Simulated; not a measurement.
# EuZn2P2: easy axis and its convergence, part 2 of 2

Aim: the direction that the moments of EuZn2P2 prefer, and how far the answer is converged.

Plane-wave spin-polarised DFT; first run at LDA with U = 6 eV on Eu f; each input names its own settings.

So far: The starting structure; The magnetic state; Anisotropy on a 14×14×8 mesh.

### 3. Anisotropy on a 14×14×8 mesh (continued)

Level of this step: LDA with U = 6 eV on Eu f; plane-wave spin-polarised DFT, collinear, default PAW files, magnetocrystalline anisotropy from one run's states.

Force theorem, second variation; meV a cell from the first direction. Anisotropy, by row:

| x | y | z | energy (meV) | energy tetrahedra (meV) | beyond first order (meV) | spread (meV) | spread tetrahedra (meV) | on atom Eu1 (meV) | on atom Zn2 (meV) | on atom Zn3 (meV) | on atom P4 (meV) | on atom P5 (meV) |
| --- | --- | --- | --- | --- | --- | --- | --- | --- | --- | --- | --- | --- |
| 0 | 0 | 1 | 0 | 0 | 0.1915 | 0 | 0 | 0 | 0 | 0 | 0 | 0 |
| 1 | 0 | 0 | -0.07312 | -0.07086 | 0.1508 | 0.01444 | 0.01964 | -0.05182 | -0.00563 | -0.00563 | -0.002899 | -0.002899 |
| 0.866 | 0.5 | 0 | -0.07311 | -0.07085 | 0.1508 | 0.0146 | 0.01974 | -0.0518 | -0.00563 | -0.00563 | -0.002899 | -0.002899 |
| 0.7071 | 0 | 0.7071 | -0.03547 | -0.03397 | 0.1343 | 0.01235 | 0.01528 | -0.02459 | -0.002738 | -0.002738 | -0.001361 | -0.001361 |
| 0.6124 | 0.3535 | 0.7071 | -0.03575 | -0.03441 | 0.1326 | 0.008145 | 0.01233 | -0.02482 | -0.002767 | -0.002767 | -0.001428 | -0.001428 |

Energies count from the first direction. The columns «spread» are the scatter between sub-meshes. A cell here is the cell of the run, with 5 atoms. «Beyond first order» is the run's estimate of what its approximation leaves out. The last columns give the parts found on single atoms, which need not add up to the whole.

The directions spread over 0.0731 meV a cell, the easiest of those tried, (1.00, 0.00, 0.00), lying 90° from the conventional c axis. The largest of the run's measures of uncertainty (scatter between sub-meshes where computed, gap between the sums, terms beyond first order) is 0.191 meV.

### 4. Anisotropy on a 10×10×6 mesh

Differences of this size are sensitive to the sampling, so the pass is repeated on another mesh.

input.yaml

```yaml
crystal:
  lattice:
    - [4.0641881185, 0.0, 0.0]
    - [-2.0320940593, 3.5196901564, 0.0]
    - [0.0, 0.0, 6.91072704]
  atoms:
    - { symbol: Eu, position: [0.0, 0.0, 0.0], spin: 6.9 }
    - { symbol: Zn, position: [0.66666667, 0.33333333, 0.36594143] }
    - { symbol: Zn, position: [0.33333333, 0.66666667, 0.63405857] }
    - { symbol: P, position: [0.66666667, 0.33333333, 0.72976618] }
    - { symbol: P, position: [0.33333333, 0.66666667, 0.27023382] }
magnetization:
  spin_polarized: true
kpoints:
  mp_grid: { grid: [12, 12, 8] }
hamiltonian:
  xc: lda
  hubbard: { sites: [{ species: Eu, l: f, u_eff: 6.0 }] }
scf:
  occupations: { method: fermi_dirac, width: 0.1 }
  lower_state_search: "off"
output:
  eigenstates:
    nscf_kmesh: { grid: [10, 10, 6] }
    top_band: c78
    magnetocrystalline_anisotropy: {}
checkpoint:
  read: ground.run
```

Started as:

```bash
$ dft run input.yaml --threads 4 --pin off --max-ram 8192MiB --backend cpu --events-out ev --progress --plain --runs-dir out
```

Numbers of over 12 decimals in the logs are rounded to 6 here.

Log:

```text
[...]
Crystal: 5 atoms, lattice volume = 98.856 Å³
Basis set: ecut = 420 eV, 1955 PW (Γ)
Bands: 35, of which v1, the nominal top of the filled ones, is band 26 counted from 1 (25 counted from 0)
Symmetry: 12 space group operations
[...]
k-points: 131 of 1152
[...]
SCF iter   3: F=-16513.497509 eV  HF=-16513.497509 eV  |F-HF|=1.95e-8  |Δ(HF+E_count)|=   4.22e-9  Δρ=1.50e-6 (↑1.50e-6 ↓1.39e-6)  dr2=3.31e-8  dr2_m=1.80e-10  M=7.000 μB ∫|m|=7.153 μB  ethr=1.20e-10  ⟨swp⟩=1.0  Hψ=19427  notcnv=0
SCF 1 converged in 3 iterations: F = -16513.497509 eV  dr2 = 3.31e-8
[...]
Magnetocrystalline anisotropy: 0 of 72 k-points coupled
Magnetocrystalline anisotropy: 64 of 72 k-points coupled
Magnetocrystalline anisotropy: 72 of 72 k-points coupled
[...]
SCF converged after 3 iterations
Magnetization: 6.9996 μB (28.9998 up, 22.0002 down)
Absolute magnetization: 7.1546 μB (∫|ρ↑−ρ↓|, with the PAW one-centre terms)
[...]
Per-site moments (μB) at R_I (Å): [(6.850608, 1.237051), (-0.00385759, 1.005632), (-0.00385759, 1.005632), (-0.024783, 1.005632), (-0.024783, 1.005632)]
Free energy (F): -16513.497509 eV
[...]
Internal energy: -16513.493264 eV  (E = F + TS)
E sigma→0 (E₀):  -16513.495387 eV
Entropy (-TS):   -0.004245 eV (-0.849 meV/atom)
Fermi energy:    9.789750 eV
[...]
--- Band table (eV; the first three rows and the last of 262) ---
  k-point 0 ↑: bands = [... 22 lower, 7.8372, 7.9410, 7.9773, 7.9773, 9.7236, 9.7940, 9.7940, 10.4772, ... 5 higher]
  k-point 1 ↑: bands = [... 22 lower, 7.8374, 7.9410, 8.0404, 8.0404, 9.3173, 9.6847, 9.6847, 10.3040, ... 5 higher]
  k-point 2 ↑: bands = [... 22 lower, 7.8389, 7.9410, 8.1946, 8.1946, 8.6550, 9.4280, 9.4280, 10.1935, ... 5 higher]
  k-point 130 ↓: bands = [... 22 lower, 11.8268, 11.8268, 14.1296, 14.2827, 14.2827, 14.3115, 16.1129, 16.1129, ... 5 higher]
Occupation matrices written to <dir>
```

Run time: 41 s. Hardware: 4 threads of Arm Neoverse V2, shared host; peak memory 1.3 GiB; 2.6 min of CPU time.

Numbers from this step:

```
free energy                     : -16513.4975 eV
gap by band count               : 0.1313 eV
magnetization                   : 7.000 μB
symmetry operations             : 12
final state                     : ferromagnetic
electrons in the Hubbard shells : 6.974 electrons
kernel scale                    : 1.007
Goldstone residual              : 0.009034
uniaxial constants K1, K2       : -0.07018, -0.004261 meV
K1, K2 by tetrahedra            : -0.06410, -0.005911 meV
```

Force theorem, second variation; meV a cell from the first direction. Anisotropy, by row:

| x | y | z | energy (meV) | energy tetrahedra (meV) | beyond first order (meV) | spread (meV) | spread tetrahedra (meV) | on atom Eu1 (meV) | on atom Zn2 (meV) | on atom Zn3 (meV) | on atom P4 (meV) | on atom P5 (meV) |
| --- | --- | --- | --- | --- | --- | --- | --- | --- | --- | --- | --- | --- |
| 0 | 0 | 1 | 0 | 0 | 0.1897 | 0 | 0 | 0 | 0 | 0 | 0 | 0 |
| 1 | 0 | 0 | -0.07445 | -0.07002 | 0.1499 | 0.05241 | 0.0632 | -0.05277 | -0.005542 | -0.005542 | -0.00319 | -0.00319 |
| 0.866 | 0.5 | 0 | -0.07444 | -0.07 | 0.1499 | 0.05265 | 0.06326 | -0.05274 | -0.005542 | -0.005542 | -0.003191 | -0.003191 |
| 0.7071 | 0 | 0.7071 | -0.03616 | -0.03353 | 0.1338 | 0.04233 | 0.04807 | -0.02511 | -0.002693 | -0.002693 | -0.001502 | -0.001502 |
| 0.6124 | 0.3535 | 0.7071 | -0.03646 | -0.03397 | 0.1323 | 0.03812 | 0.044 | -0.02536 | -0.002723 | -0.002723 | -0.001572 | -0.001572 |

The directions spread over 0.0744 meV a cell, the easiest of those tried, (1.00, 0.00, 0.00), lying 90° from the conventional c axis. The largest of the run's measures of uncertainty (scatter between sub-meshes where computed, gap between the sums, terms beyond first order) is 0.190 meV.

### 5. The meshes together

| mesh | range of energies (meV a cell) | easiest, from c (°) | time |
| --- | --- | --- | --- |
| 10×10×6 | 0.0744 | 90 | 41 s |
| 14×14×8 | 0.0731 | 90 | 77 s |

### 6. Results

| Item | Value |
| --- | --- |
| spread of the directions' energies | 0.0731 meV a cell |
| largest measure of uncertainty | 0.191 meV |

What this shows: The easy direction is not determined: the directions spread over 0.0731 meV a cell, while its error estimate, its scatter between sub-meshes or the gap between its two sums reaches 0.191 meV. Between the last two meshes the direction of the smeared sum stays and the size goes from 0.0744 to 0.0731 meV.

Caveats: The dipole–dipole energy is not included. The cell is a computed entry of a database, at its computed volume; whether it is the phase that this substance takes at low temperature was not checked, so the results belong to this structure alone. The 4f shell is half filled, so it carries no orbital moment to first order.

[Logs and program files are shortened in this print: banners, set-up blocks, solver, clock and traceback lines can be left out without a mark of their own.]

[Logs are printed without paths, hosts, clocks, repeated set-up lines and the standing remarks that a program may print on its own settings, such as how far it seeks lower states.]

[Hosts, paths, dates, database ids (printed as entryN), source tags and the programs' standing remarks are cut or masked in the printed files.]

[Where a cell is said to come from a database of computed structures, the database is the Materials Project.]
